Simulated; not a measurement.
# Polarisability and absorbance of two-dimensional Al2Se3 (model structure)

Aim: how much light one layer of Al2Se3 (model structure) absorbs, and at which energies. The cell was made here by substitution or stacking, whether or not such a phase is known.

Method: DFT, PBE, plane-wave PAW, default files, scalar-relativistic, independent-particle optical response without local fields.

## (1) The structure

The cell holds 5 atoms: 3 Se and 2 Al. Cell: a = 3.742 Å, b = 3.742 Å, c = 35.821 Å, α = 90.0°, β = 90.0°, γ = 60.0°. All In replaced by Al in a single layer of In2Se3. Vacuum lies along c. The height across the vacuum is the one that the program set for its solve, not the one typed.

## (2) Relaxation

Spectra hang on bond lengths, so the cell is first brought to its minimum.

This step: DFT, PBE, plane-wave PAW, default files, scalar-relativistic, relaxation.

input.yaml reads:

```yaml
crystal:
  lattice:
    - [3.74231399, 0.0, 0.0]
    - [1.86940126, 3.24166985, 0.0]
    - [0.0, 0.0, 22.38511104]
  atoms:
    - { symbol: Se, position: [0.6664557, 0.66659413, 0.63424845] }
    - { symbol: Se, position: [0.99876171, 0.99970016, 0.36575155] }
    - { symbol: Se, position: [0.33260871, 0.33314714, 0.5] }
    - { symbol: Al, position: [0.0, 0.0, 0.57865616] }
    - { symbol: Al, position: [0.66521741, 0.66629429, 0.42134384] }
  periodic: [true, true, false]
kpoints:
  mp_grid: { grid: [8, 8, 1] }
scf:
  occupations: { method: fermi_dirac, width: 0.05 }
hamiltonian:
  xc: pbe
  pseudopotentials: { kind: paw }
output:
  forces: true
  stress: true
relax:
  f_tol: 0.02
  max_steps: 50
  cell: {}
```

The run is started by

```sh
dft run input.yaml --threads 4 --pin off --max-ram 8192MiB --backend cpu --events-out ev --progress --plain --runs-dir out
```

Numbers of over 12 decimals in the logs are rounded to 6 here.

The program printed:

```text
Warning: crystal.periodic: the lattice vector that does not repeat stood 0.000° off the slab's normal, 22.385 Å along it as the deck builds it. The run solves the slab on a vector along the normal, 35.821 Å long, with every atom where it was (on the deck's vector they left 16.37 Å outside them, and the widest stretch free of ions among them is 1.76 Å). A fractional position that the run reports is one of the run's ce [...]
crystal.periodic: the lattice vector that does not repeat stood 0.000° off the slab's normal, 22.385 Å along it as the deck builds it. The run solves the slab on a vector along the normal, 35.821 Å long, with every atom where it was (on the deck's vector they left 16.37 Å outside them, and the widest stretch free of ions among them is 1.76 Å). A fractional position that the run reports is one of the run's cell, which [...]
Engine: dft, x86_64-unknown-linux-gnu
Pseudopotentials: kind: paw
Pseudopotential: Se, paw, valence charge 16, recommended cutoff 420 eV (normal), Se.paw
Pseudopotential: Al, paw, valence charge 3, recommended cutoff 420 eV (normal), Al.paw
Functional definition: PBE
  parameter kappa = 0.804
  parameter beta = 0.066725
  exchange = pbe_x(kappa = kappa, mu = beta*pi^2/3)
  correlation = pbe_c(beta = beta)
Crystal: 5 atoms, lattice volume = 434.553 Å³
Basis set: ecut = 420 eV, 8515 PW (Γ), exchange–correlation on 54×54×480 points (8 copies of the dense FFT grid, shifted against one another)
Bands: 33, of which v1, the nominal top of the filled ones, is band 27 counted from 1 (26 counted from 0)
Symmetry: 2 space group operations
Space group: P-1 (ITA 2), of the structure as read, at distance tolerance 7.6e-5 Å
k-points: 34 of 64
Non-local potential: Se, projectors of the file, l = 0: 2, l = 1: 2, l = 2: 3, l = 3: 1
Non-local potential: Al, projectors of the file, l = 0: 2, l = 1: 2, l = 2: 1
PAW form: soft (Blöchl's): semilocal exchange-correlation on the pseudo side does not see the compensation charge
PAW one-centre angular grid: Se, 590 points (default); XC on 64 Gauss nodes
PAW one-centre angular grid: Al, 110 points (default); XC on 64 Gauss nodes
Initial density: superposition of atomic densities (neutral atoms: chi_scale 0, normalization atom), corrected by the library's trained network
Initial wavefunctions: pseudopotential atomic-orbital guess
Functional: x = pbe(κ = 0.804, μ = 0.219515), c = pbe(β = 0.066725)
SCF iter   1: F=—  HF=-17486.141700 eV  |F-HF|=—  |Δ(HF+E_count)|=         —  Δρ=9.44e-4  dr2=1.17e-2  ethr=1.77e-3  ⟨swp⟩=16.7  Hψ=7853  notcnv=0  defer=6
preconditioner: auto → Resta (q_TF=auto, 1.927 Å⁻¹)  ε∞=1.8  [insulator: Δε(μ)=0.759 eV  Ē_g=9.573 eV  σ=0.050 eV  W_gap=1.00  n_scr=20 (ndim 8)  ℏωp=8.7 eV  f_vac=0.730  D(μ)=0.00/eV (n_scr^D=0)  ε∞_Penn≈1.8  vacuum switching on, ρ_ref=6.6e-3 e/Å³]
SCF iter   2: F=—  HF=-17486.136543 eV  |F-HF|=—  |Δ(HF+E_count)|=   5.16e-3  Δρ=5.26e-4  dr2=2.97e-3  ethr=2.16e-5  ⟨swp⟩=3.1  Hψ=2484  notcnv=0  defer=34
SCF iter   3: F=—  HF=-17486.136390 eV  |F-HF|=—  |Δ(HF+E_count)|=   1.53e-4  Δρ=2.20e-4  dr2=9.69e-4  ethr=5.50e-6  ⟨swp⟩=3.1  Hψ=1753  notcnv=0  defer=34
SCF iter   4: F=—  HF=-17486.136365 eV  |F-HF|=—  |Δ(HF+E_count)|=   2.54e-5  Δρ=8.44e-5  dr2=2.97e-5  ethr=1.79e-6  ⟨swp⟩=2.9  Hψ=1594  notcnv=0  defer=34
SCF iter   5: F=—  HF=-17486.136416 eV  |F-HF|=—  |Δ(HF+E_count)|=   5.10e-5  Δρ=2.18e-5  dr2=1.85e-6  ethr=5.50e-8  ⟨swp⟩=3.1  Hψ=1874  notcnv=0  defer=34
SCF iter   6: F=—  HF=-17486.136417 eV  |F-HF|=—  |Δ(HF+E_count)|=   9.82e-7  Δρ=4.41e-6  dr2=2.35e-7  ethr=3.43e-9  ⟨swp⟩=3.0  Hψ=1866  notcnv=0  defer=34
SCF iter   7: F=-17486.136417 eV  HF=-17486.136417 eV  |F-HF|=1.53e-8  |Δ(HF+E_count)|=   5.72e-8  Δρ=9.94e-7  dr2=5.76e-9  ethr=1.85e-10  ⟨swp⟩=6.4  Hψ=4805  notcnv=0
SCF 1 converged in 7 iterations: F = -17486.136417 eV  dr2 = 5.76e-9
  greatest PAW one-centre occupation: 1.000 electrons in one spin orbital (limit 2), on the Se atom at site 2 (counted from 0), in its partial waves of l = 2
relax step   1: F+E_penalty+E_count = -17486.13641709 eV  Δ(F+E_penalty+E_count) = +0.000e0 eV  max|allowed force component| = 3.137e-1 eV/Å  Δτ_max = 0.0000 Å  P = -2.250 N/m  Ω = 434.553 Å³  fix = [c, alpha, beta]  reactions: c +0.000 N/m; alpha +0.000, beta +0.000 N/m/rad  (7 SCF iters, dr2 threshold 1.00e-7 eV, accepted)
Crystal: 5 atoms, lattice volume = 423.240 Å³
Basis set: ecut = 420 eV, 8303 PW (Γ), exchange–correlation on 54×54×480 points (8 copies of the dense FFT grid, shifted against one another)
Initial density: handed on by an earlier stage of this run
Initial wavefunctions: those handed on with the density
iter 1 solved again at ethr=2.85e-5 eV; its pass at ethr=3.10e-3 eV (dr2=1.54e-2 eV) is discarded
SCF iter   1: F=—  HF=-17486.158661 eV  |F-HF|=—  |Δ(HF+E_count)|=         —  Δρ=1.51e-3  dr2=1.58e-2  ethr=2.85e-5  ⟨swp⟩=2.8  Hψ=7606  notcnv=0
preconditioner: auto → Resta (q_TF=auto, 1.936 Å⁻¹)  ε∞=1.8  [insulator: Δε(μ)=0.760 eV  Ē_g=9.682 eV  σ=0.050 eV  W_gap=1.00  n_scr=22 (ndim 8)  ℏωp=8.8 eV  f_vac=0.725  D(μ)=0.00/eV (n_scr^D=0)  ε∞_Penn≈1.8  vacuum switching on, ρ_ref=6.8e-3 e/Å³]
SCF iter   2: F=—  HF=-17486.155331 eV  |F-HF|=—  |Δ(HF+E_count)|=   3.33e-3  Δρ=8.77e-4  dr2=3.91e-3  ethr=2.85e-5  ⟨swp⟩=3.0  Hψ=1769  notcnv=0
SCF iter   3: F=—  HF=-17486.154965 eV  |F-HF|=—  |Δ(HF+E_count)|=   3.66e-4  Δρ=3.40e-4  dr2=1.79e-3  ethr=7.25e-6  ⟨swp⟩=3.0  Hψ=1837  notcnv=0
SCF iter   4: F=—  HF=-17486.154711 eV  |F-HF|=—  |Δ(HF+E_count)|=   2.54e-4  Δρ=1.05e-4  dr2=9.62e-5  ethr=3.31e-6  ⟨swp⟩=3.0  Hψ=1578  notcnv=0
SCF iter   5: F=—  HF=-17486.154780 eV  |F-HF|=—  |Δ(HF+E_count)|=   6.93e-5  Δρ=2.96e-5  dr2=3.28e-6  ethr=1.78e-7  ⟨swp⟩=3.6  Hψ=2290  notcnv=0
SCF iter   6: F=-17486.154781 eV  HF=-17486.154781 eV  |F-HF|=2.05e-7  |Δ(HF+E_count)|=   9.72e-7  Δρ=7.71e-6  dr2=1.82e-7  ethr=9.26e-10  ⟨swp⟩=6.9  Hψ=5020  notcnv=0
SCF 2 converged in 6 iterations: F = -17486.154781 eV  dr2 = 1.82e-7
  greatest PAW one-centre occupation: 1.000 electrons in one spin orbital (limit 2), on the Se atom at site 1 (counted from 0), in its partial waves of l = 2
relax step   2: F+E_penalty+E_count = -17486.15478135 eV  Δ(F+E_penalty+E_count) = -1.836e-2 eV  max|allowed force component| = 1.524e-1 eV/Å  Δτ_max = 0.0551 Å  P = -0.143 N/m  Ω = 423.240 Å³  energy of the carried Pulay correction = +4.033e-4 eV  fix = [c, alpha, beta]  reactions: c -0.000 N/m; alpha +0.000, beta +0.000 N/m/rad  (6 SCF iters, dr2 threshold 5.00e-7 eV, accepted)
Crystal: 5 atoms, lattice volume = 423.190 Å³
iter 1 solved again at ethr=1.39e-5 eV; its pass at ethr=3.10e-3 eV (dr2=7.52e-3 eV) is discarded
SCF iter   1: F=—  HF=-17486.165184 eV  |F-HF|=—  |Δ(HF+E_count)|=         —  Δρ=1.24e-3  dr2=7.85e-3  ethr=1.39e-5  ⟨swp⟩=2.7  Hψ=6701  notcnv=0
preconditioner: auto → Resta (q_TF=auto, 1.936 Å⁻¹)  ε∞=1.8  [insulator: Δε(μ)=0.756 eV  Ē_g=9.717 eV  σ=0.050 eV  W_gap=1.00  n_scr=22 (ndim 8)  ℏωp=8.8 eV  f_vac=0.729  D(μ)=0.00/eV (n_scr^D=0)  ε∞_Penn≈1.8  vacuum switching on, ρ_ref=6.8e-3 e/Å³]
SCF iter   2: F=—  HF=-17486.163458 eV  |F-HF|=—  |Δ(HF+E_count)|=   1.73e-3  Δρ=6.22e-4  dr2=1.45e-3  ethr=1.39e-5  ⟨swp⟩=2.3  Hψ=1516  notcnv=0
SCF iter   3: F=—  HF=-17486.163258 eV  |F-HF|=—  |Δ(HF+E_count)|=   2.00e-4  Δρ=1.64e-4  dr2=1.90e-4  ethr=2.68e-6  ⟨swp⟩=3.4  Hψ=2388  notcnv=0
SCF iter   4: F=—  HF=-17486.163272 eV  |F-HF|=—  |Δ(HF+E_count)|=   1.39e-5  Δρ=3.98e-5  dr2=2.69e-5  ethr=3.53e-7  ⟨swp⟩=3.0  Hψ=2385  notcnv=0
SCF iter   5: F=—  HF=-17486.163269 eV  |F-HF|=—  |Δ(HF+E_count)|=   2.91e-6  Δρ=2.21e-5  dr2=4.96e-6  ethr=4.99e-8  ⟨swp⟩=3.0  Hψ=1756  notcnv=0
SCF iter   6: F=-17486.163268 eV  HF=-17486.163268 eV  |F-HF|=8.26e-8  |Δ(HF+E_count)|=   3.21e-7  Δρ=7.55e-6  dr2=2.47e-7  ethr=9.26e-10  ⟨swp⟩=5.4  Hψ=5479  notcnv=0
SCF 3 converged in 6 iterations: F = -17486.163268 eV  dr2 = 2.47e-7
relax step   3: F+E_penalty+E_count = -17486.16326836 eV  Δ(F+E_penalty+E_count) = -8.487e-3 eV  max|allowed force component| = 2.791e-2 eV/Å  Δτ_max = 0.0466 Å  P = +0.155 N/m  Ω = 423.190 Å³  energy of the carried Pulay correction = +4.051e-4 eV  fix = [c, alpha, beta]  reactions: c +0.000 N/m; alpha -0.000, beta +0.000 N/m/rad  (6 SCF iters, dr2 threshold 5.00e-7 eV, accepted)
[...]
relax step   4: F+E_penalty+E_count = -17486.16351526 eV  Δ(F+E_penalty+E_count) = -2.469e-4 eV  max|allowed force component| = 1.746e-3 eV/Å  Δτ_max = 0.0058 Å  P = +0.018 N/m  Ω = 423.599 Å³  energy of the carried Pulay correction = +3.903e-4 eV  fix = [c, alpha, beta]  reactions: c -0.000 N/m; alpha -0.000, beta -0.000 N/m/rad  (6 SCF iters, dr2 threshold 4.87e-8 eV, accepted)
Basis set: ecut = 420 eV, 8303 PW (Γ), exchange–correlation on 50×50×480 points (8 copies of the dense FFT grid, shifted against one another)
Initial wavefunctions: pseudopotential atomic-orbital guess (no wavefunctions were taken with the density)
iter 1 solved again at ethr=1.34e-6 eV; its pass at ethr=3.10e-3 eV (dr2=7.24e-4 eV) is discarded
SCF iter   1: F=—  HF=-17486.163164 eV  |F-HF|=—  |Δ(HF+E_count)|=         —  Δρ=7.16e-6  dr2=3.83e-8  ethr=1.34e-6  ⟨swp⟩=5.1  Hψ=11297  notcnv=0
eigensolver tolerance schedule: the retry pair's looser diagonalisation over-reported the residual by 18910.52 of it (diagonalisation noise at an unbounded share of the residual, at the tolerance the schedule requests for it); recorded, not acted on — ethr = c·dr2/N_el stays at c = 1.0e-1
preconditioner: auto → Resta (q_TF=auto, 1.936 Å⁻¹)  ε∞=1.8  [insulator: Δε(μ)=0.764 eV  Ē_g=9.711 eV  σ=0.050 eV  W_gap=1.00  n_scr=22 (ndim 8)  ℏωp=8.8 eV  f_vac=0.728  D(μ)=0.00/eV (n_scr^D=0)  ε∞_Penn≈1.8  vacuum switching on, ρ_ref=6.8e-3 e/Å³]
SCF iter   2: F=—  HF=-17486.163173 eV  |F-HF|=—  |Δ(HF+E_count)|=   8.69e-6  Δρ=3.86e-6  dr2=2.28e-8  ethr=7.09e-11  ⟨swp⟩=5.5  Hψ=3833  notcnv=0
SCF iter   3: F=—  HF=-17486.163173 eV  |F-HF|=—  |Δ(HF+E_count)|=   4.97e-8  Δρ=1.83e-6  dr2=5.17e-9  ethr=4.22e-11  ⟨swp⟩=2.9  Hψ=1786  notcnv=0
SCF iter   4: F=—  HF=-17486.163173 eV  |F-HF|=—  |Δ(HF+E_count)|=   1.46e-8  Δρ=5.65e-7  dr2=2.82e-9  ethr=9.57e-12  ⟨swp⟩=2.9  Hψ=1749  notcnv=0
SCF iter   5: F=—  HF=-17486.163173 eV  |F-HF|=—  |Δ(HF+E_count)|=  8.40e-10  Δρ=1.73e-7  dr2=7.27e-11  ethr=5.22e-12  ⟨swp⟩=2.7  Hψ=1518  notcnv=0
SCF iter   6: F=-17486.163173 eV  HF=-17486.163173 eV  |F-HF|=4.37e-11  |Δ(HF+E_count)|=  5.09e-10  Δρ=3.50e-8  dr2=2.71e-12  ethr=1.00e-12  ⟨swp⟩=9.8  Hψ=6581  notcnv=0
SCF 5 converged in 6 iterations: F = -17486.163173 eV  dr2 = 2.71e-12
relax step   5: F+E_penalty+E_count = -17486.16317313 eV  Δ(F+E_penalty+E_count) = +3.421e-4 eV  max|allowed force component| = 1.769e-3 eV/Å  Δτ_max = 0.0000 Å  P = +0.014 N/m  Ω = 423.599 Å³  fix = [c, alpha, beta]  reactions: c +0.000 N/m; alpha -0.000, beta -0.000 N/m/rad  stress off target by 1.60e-2 N/m on what of the cell is left free  SCF on the basis re-selected at this cell (its energy is not comparable with the rows above)  (6 SCF iters)
basis re-selected at this cell: Δ(F+E_penalty+E_count) = +3.421e-4 eV, ΔP = -0.004 N/m vs the last step (what re-selecting the basis moved, of the pressure what is left beyond the Pulay correction that the steps carried, after the strain that the cell walked since its last selection, with what the two solves' SCF thresholds leave and, on support functions, any second-order correction that the steps lacked; it is no measure of the basis error at this ecutwfc). The dense FFT grid was sized anew with the basis: this SCF ran on 25×25×240 points, the steps before it on 27×27×240, so part of this shift can come from that change (see relax.cell in the input reference). [rest of the remark cut]
SCF converged after 6 iterations
Free energy (F): -17486.163173 eV
Harris-Foulkes:  -17486.163173 eV  (|F-HF|=4.37e-11)
Internal energy: -17486.163114 eV  (E = F + TS)
E sigma→0 (E₀):  -17486.163143 eV
Entropy (-TS):   -0.000059 eV (-0.012 meV/atom)
Fermi energy:    -5.763624 eV
--- Per-component energies (eV) ---
  E_band       = -1845.141661
  E_kinetic    = 403.893711
  E_local      = -144847.136125  (includes V_loc(G=0)·N_el)
  E_nonlocal   = -1769.298537
  E_hartree    = 72035.025186
  E_xc         = -393.444932
  E_vxc        = -354.366311  (∫ρ·V_xc dr)
  E_paw        = -6667.114689  (= ΣΔE_a)
  E_vpaw       = 651.717160  (= ΣTr[D̂ρ^β])
  E_aug_tail   = -0.001753  (compensation charges beyond the density's cutoff)
  E_ewald      = 63751.914024
  E_smearing   = -0.000059  (= −TS)
  E_closure    = 0.000000  (closes the sum)
  Σ components = -17486.163173   (vs F -17486.163173, Δ=0.00e0)
--- Forces (eV/Å), atoms counted from 1 ---
  atom   1  Se    -0.00002869     0.00008798     0.00110906
  atom   2  Se     0.00002869    -0.00008798    -0.00110906
  atom   3  Se     0.00000000     0.00000000     0.00000000
  atom   4  Al    -0.00037821    -0.00013520     0.00176864
  atom   5  Al     0.00037821     0.00013520    -0.00176864
  max |Σ_I F_I| component: 0.00e0 eV/Å
--- 2D stress c σ (N/m, compression-positive) ---
        0.014681      -0.001683       0.000000
       -0.001683       0.013877       0.000000
        0.000000       0.000000       0.000000
  P = ½ c Tr σ = 0.0143 N/m
--- Relaxed structure (4 steps of the walk, 4 accepted, 1 SCFs on fresh bases) ---
  F+E_penalty+E_count = -17486.16317313 eV   max|allowed force component| = 1.769e-3 eV/Å   (the final SCF, on the basis selected at the relaxed cell)
  cell:  # Å, volume = 423.5991 Å³
    - [3.695230, 0.00100028, 0]
    - [1.846748, 3.200721, 0]
    - [0, 0, 35.820666]
  atoms:
    - { symbol: Se, position: [0.666027, 0.666496, 0.396494] }
    - { symbol: Se, position: [0.999191, 0.999798, 0.228428] }
    - { symbol: Se, position: [0.332608706, 0.333147, 0.312461] }
    - { symbol: Al, position: [-0.000635817, -0.000161287, 0.362143] }
    - { symbol: Al, position: [0.665853, 0.666456, 0.262778] }
```

Wall time 18 s (4 threads of AMD EPYC 9R14 (Zen 4), shared host); peak memory 1 GiB; 70 s of CPU time.

With the open boundary the program solves in a cell lengthened to 35.8 Å along the normal; volumes below are of that cell.

Relaxation path:

| step | energy less that of the first step (eV) | largest force component (eV/Å) | volume (Å³) |
| --- | --- | --- | --- |
| 1 | 0.0000 | 0.3137 | 434.55 |
| 2 | -0.0184 | 0.1524 | 423.24 |
| 3 | -0.0269 | 0.0279 | 423.19 |
| 4 | -0.0271 | 0.0017 | 423.60 |
| 5* | -0.0268 | 0.0018 | 423.60 |

Relaxation steps marked * repeat the geometry before them on a plane-wave basis chosen anew for their cell, so energy and pressure can jump there.

The run keeps the 2 symmetry operations that it works with, so distortions that break them were not tested.

| cell as run | before | after | change |
| --- | --- | --- | --- |
| a (Å) | 3.742 | 3.695 | -1.3 % |
| b (Å) | 3.742 | 3.695 | -1.3 % |
| γ (°) | 60.03 | 60.00 | -0.0 % |

The atoms that moved most (Å, along periodic axes as changes of fractional coordinates times the final cell, across vacuum about the mean position):

| atom | dx | dy | dz | length |
| --- | --- | --- | --- | --- |
| Al4 | -0.003 | -0.001 | 0.019 | 0.019 |
| Al5 | 0.003 | 0.001 | -0.019 | 0.019 |
| Se1 | -0.002 | 0.000 | 0.005 | 0.005 |
| Se2 | 0.002 | 0.000 | -0.005 | 0.005 |

Final coordinates:

```xyz
5
Lattice="3.6952 0.0010 0.0000 1.8467 3.2007 0.0000 0.0000 0.0000 35.8207" Properties=species:S:1:pos:R:3
Se    3.6920    2.1339   14.2027
Se    5.5386    3.2011    8.1824
Se    1.8443    1.0666   11.1926
Al   -0.0026   -0.0005   12.9722
Al    3.6913    2.1338    9.4129
```

The relaxation ends with a largest force component of 0.0018 eV/Å.

(Part 1 of 2 ends here.)

[Logs are printed without paths, hosts, clocks, repeated set-up lines and the standing remarks that a program may print on its own settings, such as how far it seeks lower states.]

[Hosts, paths, dates, database ids (printed as entryN), source tags and the programs' standing remarks are cut or masked in the printed files.]
